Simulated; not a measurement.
# Formation energy and levels of the interstitial Na_i (void) in MgF2 (P4_2/mnm)

Aim: at which Fermi levels does Na_i (void) in MgF2 (P4_2/mnm) change its charge? The model is a cell of 72 host atoms with 1 Na put in.

Program: an electronic-structure code. Level of theory: place-levels on PBEsol runs: charge-transition levels and formation energies with image-charge correction and potential alignment at the atomic sites; PAW set soft_1. Results are calculated unless marked as measured.

### Step 1. Starting point

The cell holds 73 atoms: 24 Mg, 48 F and 1 Na. Its edges and angles: a = 9.279 Å, b = 9.279 Å, c = 9.191 Å, α = 90.0°, β = 90.0°, γ = 90.0°. It derives from MgF2 (space group P4_2/mnm). Nearest the centre at fractional (0.000, 0.250, 0.250): Na73 at 0.00 Å, F6 at 1.84 Å, F45 at 1.84 Å, F40 at 1.84 Å, F11 at 1.84 Å, Mg26 at 2.44 Å, Mg8 at 2.44 Å, Mg37 at 2.44 Å.

Structure file:

```xyz
73
Lattice="9.2787 0.0000 0.0000 0.0000 9.2787 0.0000 0.0000 0.0000 9.1909" Properties=species:S:1:pos:R:3 pbc="T T T"
Mg    2.3197    2.3197    1.5318
Mg    0.0000    0.0000    0.0000
F     3.2315    3.2315    0.0000
F     3.7276    0.9118    1.5318
F     1.4079    1.4079    0.0000
F     0.9118    3.7276    1.5318
Mg    2.3197    2.3197    4.5955
Mg    0.0000    0.0000    3.0636
F     3.2315    3.2315    3.0636
F     3.7276    0.9118    4.5955
F     1.4079    1.4079    3.0636
F     0.9118    3.7276    4.5955
Mg    2.3197    2.3197    7.6591
Mg    0.0000    0.0000    6.1273
F     3.2315    3.2315    6.1273
F     3.7276    0.9118    7.6591
F     1.4079    1.4079    6.1273
F     0.9118    3.7276    7.6591
Mg    2.3197    6.9591    1.5318
Mg    0.0000    4.6394    0.0000
F     3.2315    7.8709    0.0000
F     3.7276    5.5512    1.5318
F     1.4079    6.0472    0.0000
F     0.9118    8.3669    1.5318
Mg    2.3197    6.9591    4.5955
Mg    0.0000    4.6394    3.0636
F     3.2315    7.8709    3.0636
F     3.7276    5.5512    4.5955
F     1.4079    6.0472    3.0636
F     0.9118    8.3669    4.5955
Mg    2.3197    6.9591    7.6591
Mg    0.0000    4.6394    6.1273
F     3.2315    7.8709    6.1273
F     3.7276    5.5512    7.6591
F     1.4079    6.0472    6.1273
F     0.9118    8.3669    7.6591
Mg    6.9591    2.3197    1.5318
Mg    4.6394    0.0000    0.0000
F     7.8709    3.2315    0.0000
F     8.3669    0.9118    1.5318
F     6.0472    1.4079    0.0000
F     5.5512    3.7276    1.5318
Mg    6.9591    2.3197    4.5955
Mg    4.6394    0.0000    3.0636
F     7.8709    3.2315    3.0636
F     8.3669    0.9118    4.5955
F     6.0472    1.4079    3.0636
F     5.5512    3.7276    4.5955
Mg    6.9591    2.3197    7.6591
Mg    4.6394    0.0000    6.1273
F     7.8709    3.2315    6.1273
F     8.3669    0.9118    7.6591
F     6.0472    1.4079    6.1273
F     5.5512    3.7276    7.6591
Mg    6.9591    6.9591    1.5318
Mg    4.6394    4.6394    0.0000
F     7.8709    7.8709    0.0000
F     8.3669    5.5512    1.5318
F     6.0472    6.0472    0.0000
F     5.5512    8.3669    1.5318
Mg    6.9591    6.9591    4.5955
Mg    4.6394    4.6394    3.0636
F     7.8709    7.8709    3.0636
F     8.3669    5.5512    4.5955
F     6.0472    6.0472    3.0636
F     5.5512    8.3669    4.5955
Mg    6.9591    6.9591    7.6591
Mg    4.6394    4.6394    6.1273
F     7.8709    7.8709    6.1273
F     8.3669    5.5512    7.6591
F     6.0472    6.0472    6.1273
F     5.5512    8.3669    7.6591
Na    0.0000    2.3197    2.2977
```

Screening for the image-charge correction: ε∞ = (2.03, 2.03, 2.06), ε0 = (5.73, 5.73, 4.84), from a response run on this crystal (DFPT, PBEsol) at that run's own cell.

The cell's shortest repeat is 9.2 Å.

### Step 2. The runs of each charge state

A transition level is the Fermi level at which two charge states cost the same, so each charge needs its own total energy, at its own relaxed structure.

Each atom starts 0.05 Å or so off its site in a random direction: a symmetric start keeps its symmetry, and would miss off-centre moves and Jahn–Teller distortions. Forces are taken at one point at (¼, ¼, ¼). The cell holds 1 electron fewer than the neutral one, with a uniform background that keeps it neutral on the whole.

The sampling was tested on the host first: at the k-points planned (1x1x1 shifted 0.25 0.25 0.25) its energy lies 0.000 eV an atom from the dense-mesh value, under the bound of 0.02 eV set for this test; that bounds the host's error, not the defect's.

One state's input; the others differ in charge, spin, start and seed, and in occupations where the table says so.

qp1.relax/input.yaml

```yaml
crystal:
  lattice:
    - [4.63936861, 0.0, 0.0]
    - [0.0, 4.63936861, 0.0]
    - [0.0, 0.0, 3.06364118]
  atoms:
    - { symbol: Mg, position: [0.5, 0.5, 0.5] }
    - { symbol: Mg, position: [0.0, 0.0, 0.0] }
    - { symbol: F, position: [0.69653738, 0.69653738, 0.0] }
    - { symbol: F, position: [0.80346262, 0.19653738, 0.5] }
    - { symbol: F, position: [0.30346262, 0.30346262, 0.0] }
    - { symbol: F, position: [0.19653738, 0.80346262, 0.5] }
  supercell: [2, 2, 3]
  defects: [{ interstitial: { symbol: Na, position: [0.0, 0.25, 0.25] } }]
total_charge: 1
basis:
  ecutwfc: 420
  xc_grid: 2
hamiltonian:
  xc: pbesol
  pseudopotentials: { kind: paw, paw: { folder: soft_1 }, xc_functional: pbe }
kpoints:
  mp_grid: { grid: [1, 1, 1], shift: [0.25, 0.25, 0.25] }
scf:
  occupations: { method: fixed }
  max_iter: 80
output:
  forces: true
  charged_corrections: { epsilon: [2.03, 2.03, 2.06], static_epsilon: [5.73, 5.73, 4.84] }
relax:
  f_tol: 0.02
  max_steps: 80
  random_displacement: { amplitude: 0.05, seed: 9780 }
checkpoint:
  write: "../qp1.relax.run"
  compress: false
  write_wavefunctions: true
  write_every: 100000
```

Command:

```sh
> dft run input.yaml --threads 4 --pin off --max-ram 7536MiB --backend cpu --events-out ev --progress --plain --runs-dir out
```

The relaxed structure is kept and the sampling changed to a 2×2×2 shifted mesh.

The run of this state that the levels use, under PBEsol:

qp1.point/input.yaml

```yaml
crystal:
  checkpoint: "../qp1.relax.run"
  host: checkpoint
total_charge: 1
basis:
  ecutwfc: 420
  xc_grid: 2
hamiltonian:
  xc: pbesol
  pseudopotentials: { kind: paw, paw: { folder: soft_1 }, xc_functional: pbe }
kpoints:
  mp_grid: { grid: [2, 2, 2], shift: [0.5, 0.5, 0.5] }
scf:
  occupations: { method: fermi_dirac, width: 0.01 }
  max_iter: 80
output:
  forces: true
  eigenvalues: true
  charged_corrections:
    epsilon: [2.03, 2.03, 2.06]
    static_epsilon: [5.73, 5.73, 4.84]
    defect_position: [0.0, 0.25, 0.25]
  eigenstates: { localisation: true }
  populations: true
  band_densities: [{ bands: [v1, v1] }, { bands: [c1, c1] }]
  write_density: true
  write_potential: true
  volumetric_format: npy
  elf: true
checkpoint:
  read: "../qp1.relax.run"
  write: "../qp1.point.run"
  compress: false
  write_wavefunctions: false
  write_every: 100000
```

Relaxations under PBEsol at one point at (¼, ¼, ¼); times on 4 threads of Arm Neoverse V1, shared host:

| charge | moment (μB) | occupations | outcome | steps | largest displacement against the far atoms (Å) | time |
| --- | --- | --- | --- | --- | --- | --- |
| 0 | 1 | fixed | converged | 8 | 0.76 | 3.7 min |
| +1 | 0 | fixed | converged | 8 | 0.75 | 1.8 min |

Single points under PBEsol at a 2×2×2 shifted mesh; times on 4 threads of Arm Neoverse V1, shared host:

| charge | moment (μB) | occupations | outcome | time |
| --- | --- | --- | --- | --- |
| 0 | 1 | fermi-dirac | converged | 3.3 min |
| +1 | 0 | fermi-dirac | converged | 48 s |

Distances (Å) from Na73 to the nearest atoms after relaxation with PBEsol:

| charge | moment (μB) | 1. | 2. | 3. | 4. | 5. | 6. |
| --- | --- | --- | --- | --- | --- | --- | --- |
| 0 | 1 | F 2.02 | F 2.02 | F 2.18 | F 2.18 | F 2.18 | F 2.18 |
| +1 | 0 | F 2.01 | F 2.01 | F 2.16 | F 2.16 | F 2.17 | F 2.17 |

### Step 3. Placing the levels, PBEsol

A charged cell interacts with its images and the background, and its potential has another zero than the host's. place-levels removes the first by a point-charge model, screened by the static dielectric constant since the ions have relaxed around the charge, and the second by comparing potentials at atoms far from the defect.

The host is a run of the defect-free crystal in the same cutoffs, grids and k-points, so that basis and sampling errors cancel in part in the differences. Its band edges come from a run of the primitive cell that searches the zone for them. The host is run in a cell of 18 atoms on a matching mesh. Chemical potentials are energies per atom of Na (bcc), run with the same functional and cutoff.

levels.point.yaml

```yaml
host:
  run: host.point.run
  levels_from: { run: edges.point.run }
states: [q0_M1.point.run, qp1.point.run]
geometry_from:
  q0_M1.point.run: q0_M1.relax.run
  qp1.point.run: qp1.relax.run
  host.point.run: host.relax.run
chemical_potentials:
  Na:
    energy: -1475.868459
    dataset: <sha256 of the dataset>
epsilon: [2.03, 2.03, 2.06]
static_epsilon: [5.73, 5.73, 4.84]
vertical:
  - { from: qp1.point.run, to: qp1.point_neutral.run }
```

Command:

```sh
> dft place-levels levels.point.yaml -- --threads 4 --pin off --max-ram 7536MiB
```

Numbers of over 12 decimals in the logs are rounded to 6 here.

The log of the run:

```text
[... repeated set-up lines and file paths are left out, and long positions are rounded to six places ...]
(+1/0) 6.936 eV above the valence edge (+6.980 eV without the band-filling correction), in the conduction band
formation energy of charge +1: -3.561 eV with the Fermi level at the valence edge
formation energy of charge 0: +3.375 eV with the Fermi level at the valence edge
vertical +1 to 0: no energy, since no alignment is typed
  the change from vertical[0].from (qp1.point.run) to vertical[0].to (qp1.point_neutral.run): by its potential at epsilon [2.03, 2.03, 2.06] it stands at 0.000 0.249 0.331, with an rms radius of about 5.6 Å (3.1 3.3 3.3 Å across the planes of the cell's [...]
  edges by pbesol of host.levels_from (edges.point.run), its mesh sampled to repeats of 27.57 Å (the valence edge +0.099 eV and the conduction edge -0.585 eV from those of the host's own run), gap 6.887 eV; the host is sampled to repeats of 26.12 Å
  the defect's cells are sampled to repeats of 26.12 Å, like sampling
  charge +1: -85912.4061 eV with its correction of +0.569 eV, at epsilon [5.73, 5.73, 4.84], aligned at sites: +0.1619 eV, mean over 36 atomic sites at or beyond 4.60 Å from the defect at [0.0000, 0.2500, 0.2500], with -0.000000 for the charge's moments and [...]
  charge 0: +0.000 eV for its dipole among its images, +0.004 omitted
  of states[1] (qp1.point.run): it parts from the run at its places by a charge that spreads by about 3.3 Å along one vector (1.6 Å or more is wide), by its potential at epsilon [2.03, 2.03, 2.06], taken for that of held ions (one typed too small widens it), [...]
  of states[0] (q0_M1.point.run): a band-filling correction moves a carrier to the host's band edge, which changes its energy by -0.045 eV; its displacements don't fall off away from the defect: farther atoms stand 0.038 Å off the host's places. [...]
  of vertical[0].from (qp1.point.run): its displacements don't fall off away from the defect: farther atoms stand 0.038 Å off the host's places. [...]
  of vertical[0].to (qp1.point_neutral.run): its displacements don't fall off away from the defect: farther atoms stand 0.038 Å off the host's places. [...]
```

Elapsed: 0.25 s, on 4 threads of Arm Neoverse V1, shared host.

Levels between the charges placed, in eV above the valence top:

|  | gap (eV) | (+1/0) |
| --- | --- | --- |
| PBEsol | 6.89 | 6.94 |

Corrections by state:

| charge | moment (μB) | image terms and alignment (eV) | band filling (eV) | ε used | over the lowest of its charge, as the program ranks them, band filling apart (eV) |
| --- | --- | --- | --- | --- | --- |
| +1 | 0.0 | 0.569 | - | principal values (4.84, 5.73, 5.73) | 0.000 |
| 0 | 1.0 | 0.000 | -0.045 | - | 0.000 |

The charged structures listed were also run neutral, and place-levels reads from each pair, by the potential or the spins, how wide the charge is by which they differ; that can be the carrier of either run.

| charge | rms radius (Å) | spread where it is widest against the cell (Å) | wide from (Å) | reading |
| --- | --- | --- | --- | --- |
| +1 | 5.6 | 3.29 | 1.61 | wide |

The neutral runs of these pairs need not share the spin of the lowest neutral state, and very wide values only mean spread over the cell.

From the program's caveats on the states, each cut to its opening words:

- charge +1: it parts from the run at its places by a charge that spreads by about 3.3 Å along one vector (1.6 Å or more is wide), by its potential at epsilon [2.03, 2.03, [...]
- charge +1, 0 (1 μB): its displacements don't fall off away from the defect: farther atoms stand 0.038 Å off the host's places
- charge 0 (1 μB): a band-filling correction moves a carrier to the host's band edge, which changes its energy by -0.045 eV
- charge 0 (1 μB): flagged: stability check not made

Formation energies (eV), elemental references (Δμ(Na) = 0.00 eV):

| charge | Fermi level at the valence top | at the conduction bottom |
| --- | --- | --- |
| +1 | -3.56 | 3.33 |
| 0 | 3.38 | 3.38 |

### Step 4. The same at the relaxations' own k-points

The relaxations' own energies give the levels at their sampling, for comparison.

levels.relax_mesh.yaml

```yaml
host:
  run: host.relax.run
  levels_from: { run: edges.relax.run }
states: [q0_M1.relax.run, qp1.relax.run]
chemical_potentials:
  Na:
    energy: -1475.868459
    dataset: <sha256 of the dataset>
```

Command:

```sh
> dft place-levels levels.relax_mesh.yaml -- --threads 4 --pin off --max-ram 7536MiB
```

The log of the run:

```text
[...]
formation energy of charge +1: -3.560 eV with the Fermi level at the valence edge
formation energy of charge 0: +3.375 eV with the Fermi level at the valence edge
  edges by pbesol of host.levels_from (edges.relax.run), its mesh sampled to repeats of 27.57 Å (the valence edge +0.099 eV and the conduction edge -0.585 eV from those of the host's own run), gap 6.887 eV; the host is sampled to repeats of 13.06 Å
[... the lines on each state left out ...]
```

Elapsed: 0.11 s, on 4 threads.

Levels between neighbouring charges, in eV above the valence top:

|  | gap (eV) | (+1/0) |
| --- | --- | --- |
| one point at (¼, ¼, ¼) | 6.89 | 6.94 |
| a 2×2×2 shifted mesh | 6.89 | 6.94 |

Going from one point at (¼, ¼, ¼) to a 2×2×2 shifted mesh moves formation energies against the elements by up to 0.00 eV; band-filling terms, which differ between samplings, are in these energies.

### Step 5. What came out

| Quantity | Value |
| --- | --- |
| gap of the host | 6.89 eV (PBEsol) |
| level (plus 1/0) | 6.94 eV above the valence top, past the conduction bottom (6.98 eV above the valence top without the band-filling term) |
| lowest of the charges placed, just above the valence top (0.02 eV) | +1 |
| lowest of the charges placed, just below the conduction bottom (0.02 eV) | +1 |
| lowest formation energy at mid-gap of the charges run, elemental references | -0.12 eV |

**Reading.** Of the charges placed (0 and +1), +1 is the lowest from 0.02 eV above the valence top to 0.02 eV below the conduction bottom, a gap of 6.89 eV. Charges above +1 and below 0 were not placed, so these runs say nothing of levels that involve them. States placed: +1 at 0 μB; 0 at 1 μB. Other spin states or structures, where not listed, weren't placed. The program finds carriers beyond a band edge of the host and adds a band-filling term at charge 0 (-0.04 eV); steps to such a charge show no bound level, and a defect level inside a band would be read the same way. Na is taken at its element; compounds, which aren't counted here, bound the chemical potentials and would shift these formation energies. Going from one point at (¼, ¼, ¼) to a 2×2×2 shifted mesh moves formation energies against the elements by up to 0.00 eV; band-filling terms, which differ between samplings, are in these energies. Keep in mind: PBEsol makes the gap too small and tends to spread out bound carriers; where a gas molecule sets a chemical potential or the host's formation energy, its binding is uncorrected.

[Logs are printed without paths, hosts, clocks, repeated set-up lines and the standing remarks that a program may print on its own settings, such as how far it seeks lower states.]

[Hosts, paths, dates, database ids (printed as entryN), source tags and the programs' standing remarks are cut or masked in the printed files.]

[Where a table of states has a column of steps, it counts the stored structures, which are thinned; the runs took as many ionic steps or more.]

[A defect's name tells the site on which it was built; relaxed atoms can leave that site.]

[For some hosts the program warned that the k-mesh of the response run may be too coarse for force constants and the static dielectric constant; such warnings are not shown here.]
